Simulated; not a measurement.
# MgO (Periclase): what the settings do to the optical spectrum, part 2 of 2

Settings are changed, step by step, from a base run on MgO (Periclase). The cell comes from an older database entry, whose edges can differ from later determinations, mostly by under a per cent.

DFT, PBE, plane-wave PAW, default files, scalar-relativistic, independent-particle optical response without local fields.

So far, electronic dielectric constant ε∞, mean over x, y and z (by symmetry where fewer were run): step 2 (spectrum) 3.26.

The database entry behind the starting cell differs from later determinations by our own check (about 0.1 % long), so it need not match the best structure at ambient conditions.

## 6. Scissors of 1.6 eV

The gap is opened by hand; the transitions move up and the static response falls.

File input.yaml:

```yaml
crystal:
  lattice:
    - [0.0, 2.1085, 2.1085]
    - [2.1085, 0.0, 2.1085]
    - [2.1085, 2.1085, 0.0]
  atoms:
    - { symbol: Mg, position: [0.0, 0.0, 0.0] }
    - { symbol: O, position: [0.5, 0.5, 0.5] }
kpoints:
  mp_grid: { grid: [10, 10, 10] }
scf:
  occupations: { method: fixed }
hamiltonian:
  xc: pbe
  pseudopotentials: { kind: paw }
output:
  optics:
    e_range: [0, 14]
    de: 0.05
    sigma: 0.1
    scissors: 1.6
    nscf_kmesh: { grid: [10, 10, 10] }
    bands: { spectra_wanted_up_to: 14 }
```

Started as:

```console
$ dft run input.yaml --threads 4 --pin off --max-ram 8192MiB --backend cpu --events-out ev --progress --plain --runs-dir out
```

Numbers of over 12 decimals in the logs are rounded to 6 here.

Log:

```text
[...]
Crystal: 2 atoms, lattice volume = 18.748 Å³
Basis set: ecut = 420 eV, 339 PW (Γ)
Bands: 12, of which v1, the nominal top of the filled ones, is band 8 counted from 1 (7 counted from 0)
[...]
k-points: 47 of 1000
[...]
SCF 1 converged in 8 iterations: F = -2494.132804 eV  dr2 = 1.80e-13
[...]
SCF converged after 8 iterations
Free energy (F): -2494.132804 eV
[...]
Fermi energy:    8.091367 eV
[...]
(head of the table of spectra)
# eps_inf(xx yy zz) = 2.986027 2.986027 2.986027
# eps_inf_bands = all
# eps_inf_summed_bands(xx yy zz) = 2.858002 2.858002 2.858002
# eps_inf_completed(xx yy zz) = 2.986027 2.986027 2.986027
# k_sum = mesh_cells
# eps2_relative_error = 0.0007
# eps_inf_relative_error = 0.0054
# f_sum_n_eff(xx yy zz) = 5.628987 5.628987 5.628987 of n_electrons = 16.000000
# f_sum_n_eff_momentum_only(xx yy zz) = 5.158822 5.158822 5.158822
# n_bands = 15
# n_bands_set_by = photon_energy
# valid_up_to_ev = 22.372777
# evaluated_top_ev = 102.600000
# all_electron_strengths = true
# band_completion = completed
# lanczos_steps = 6
# wanted_up_to_ev = 14.000000
# change_inside_cells = 0.0002 (estimated)
```

Run time: 2.4 s. Hardware: 4 threads of Intel Xeon Platinum 8488C (Sapphire Rapids), shared host; peak memory 0.62 GiB.

Numbers from this step:

```
electronic dielectric constant ε∞, mean over x, y and z (by symmetry where fewer were run) : 2.986
absorption onset, first axis (α over 10⁴ cm⁻¹, or the direct gap if that lies higher)      : 6.309 eV
main peak of Im epsilon, first axis                                                        : 12.59 eV
least direct gap on the mesh                                                               : 6.309 eV
spectra valid up to                                                                        : 22.37 eV
```

The runs together. The Im ε by photon energy; read off at these points:

| photon energy (eV) | base run | scissors of 1.6 eV |
| --- | --- | --- |
| 4.50 | 1.9e-4 | 0 |
| 5.00 | 0.512 | 0 |
| 5.50 | 0.788 | 0 |
| 6.00 | 0.956 | 0 |
| 6.50 | 1.10 | 0.417 |
| 7.00 | 1.25 | 0.746 |
| 7.50 | 1.44 | 0.926 |
| 8.00 | 1.80 | 1.07 |
| 8.50 | 3.16 | 1.21 |
| 8.65 | 3.73 | 1.26 |
| 9.00 | 3.42 | 1.40 |
| 9.50 | 3.03 | 1.70 |
| 10.00 | 2.78 | 2.58 |
| 10.50 | 3.15 | 3.51 |
| 11.00 | 5.97 | 3.10 |
| 11.50 | 4.30 | 2.82 |
| 12.00 | 3.24 | 2.80 |
| 12.50 | 2.87 | 5.83 |
| 12.60 | 2.82 | 5.97 |
| 13.00 | 2.90 | 4.86 |
| 13.50 | 1.84 | 3.35 |
| 14.00 | 2.70 | 2.94 |

ε∞ goes from 3.26 to 2.99, the least direct gap goes from 4.71 to 6.31 eV, the onset goes from 4.71 to 6.31 eV and the main peak goes from 11.0 to 12.6 eV, at about the same cost.

## 7. Scissors of 2 eV

input.yaml, as its differences from that of step 6:

```diff
@@ -20,3 +20,3 @@
     sigma: 0.1
-    scissors: 1.6
+    scissors: 2.0
     nscf_kmesh: { grid: [10, 10, 10] }
```

Log:

```text
[...]
Crystal: 2 atoms, lattice volume = 18.748 Å³
Basis set: ecut = 420 eV, 339 PW (Γ)
Bands: 12, of which v1, the nominal top of the filled ones, is band 8 counted from 1 (7 counted from 0)
[...]
k-points: 47 of 1000
[...]
SCF 1 converged in 8 iterations: F = -2494.132804 eV  dr2 = 1.80e-13
[...]
SCF converged after 8 iterations
Free energy (F): -2494.132804 eV
[...]
Fermi energy:    8.091367 eV
[...]
(head of the table of spectra)
# eps_inf(xx yy zz) = 2.928300 2.928300 2.928300
# eps_inf_bands = all
# eps_inf_summed_bands(xx yy zz) = 2.801289 2.801289 2.801289
# eps_inf_completed(xx yy zz) = 2.928300 2.928300 2.928300
# k_sum = mesh_cells
# eps2_relative_error = 0.0007
# eps_inf_relative_error = 0.0054
# f_sum_n_eff(xx yy zz) = 5.628987 5.628987 5.628987 of n_electrons = 16.000000
# f_sum_n_eff_momentum_only(xx yy zz) = 5.158822 5.158822 5.158822
# n_bands = 15
# n_bands_set_by = photon_energy
# valid_up_to_ev = 22.772777
# evaluated_top_ev = 103.000000
# all_electron_strengths = true
# band_completion = completed
# lanczos_steps = 6
# wanted_up_to_ev = 14.000000
# change_inside_cells = 0.0002 (estimated)
```

Wall time 2.1 s (4 threads); peak memory 0.61 GiB; 7 s of CPU time.

Read-outs, printed or worked out from the files:

* electronic dielectric constant ε∞, mean over x, y and z (by symmetry where fewer were run): 2.928
* absorption onset, first axis (α over 10⁴ cm⁻¹, or the direct gap if that lies higher): 6.709 eV
* main peak of Im epsilon, first axis: 12.99 eV
* least direct gap on the mesh: 6.709 eV
* spectra valid up to: 22.77 eV

The runs together. Table of Im ε by photon energy; read off at these points:

```
photon energy (eV)  base run  scissors of 2 eV
              4.50    1.9e-4                 0
              5.00     0.512                 0
              5.50     0.788                 0
              6.00     0.956                 0
              6.50      1.10            1.9e-4
              7.00      1.25             0.512
              7.50      1.44             0.788
              8.00      1.80             0.956
              8.50      3.16              1.10
              8.65      3.73              1.14
              9.00      3.42              1.25
              9.50      3.03              1.44
             10.00      2.78              1.80
             10.50      3.15              3.16
             11.00      5.97              3.42
             11.50      4.30              3.03
             12.00      3.24              2.78
             12.50      2.87              3.15
             13.00      2.90              5.97
             13.50      1.84              4.30
             14.00      2.70              3.24
```

ε∞ goes from 3.26 to 2.93, the least direct gap goes from 4.71 to 6.71 eV, the onset goes from 4.71 to 6.71 eV and the main peak goes from 11.0 to 13.0 eV, at about the same cost.

## 8. The ladder

Times are for 4 threads of Intel Xeon Platinum 8488C (Sapphire Rapids), shared host. The series side by side:

```csv
no.,run,"absorption onset, first axis (α over 10⁴ cm⁻¹, or the direct gap if that lies higher) (eV)","electronic dielectric constant ε∞, mean over x, y and z (by symmetry where fewer were run)","main peak of Im epsilon, first axis (eV)",time,memory (GiB)
1,spectrum,4.709,3.262,10.99,2.2 s,0.60
2,scissors of 0.4 eV,5.109,3.185,11.39,2.2 s,0.59
3,scissors of 0.8 eV,5.509,3.113,11.79,2.2 s,0.60
4,scissors of 1.2 eV,5.909,3.048,12.19,2.1 s,0.61
5,scissors of 1.6 eV,6.309,2.986,12.59,2.4 s,0.62
6,scissors of 2 eV,6.709,2.928,12.99,2.1 s,0.61
```

## 9. Outcome

```
electronic dielectric constant ε∞, mean over x, y and z (by symmetry where fewer were run) (independent particles) : 3.26
absorption onset, first axis (α over 10⁴ cm⁻¹, or the direct gap if that lies higher)                              : 4.71 eV
main peak of Im epsilon, first axis                                                                                : 11.0 eV
```

In words: ε∞ moves most in “scissors of 2 eV” (-10 %), “scissors of 1.6 eV” (-8 %) and “scissors of 1.2 eV” (-7 %). Absorption passes 10⁴ cm⁻¹ from the direct gap on, 4.71 eV, in the ultraviolet, so the visible is passed. Across the runs of step 8 the absorption onset, first axis (α over 10⁴ cm⁻¹, or the direct gap if that lies higher) runs from 4.71 eV (spectrum) to 6.71 eV (scissors of 2 eV). Excitons and phonon-assisted transitions are missing, and so are local fields; PBE gaps are as a rule too small, which pulls the onset down and ε∞ up. In the base run ε includes the program's bounded estimate of what the bands above those summed add.

[Logs are printed without paths, hosts, clocks, repeated set-up lines and the standing remarks that a program may print on its own settings, such as how far it seeks lower states.]

[Hosts, paths, dates, database ids (printed as entryN), source tags and the programs' standing remarks are cut or masked in the printed files.]
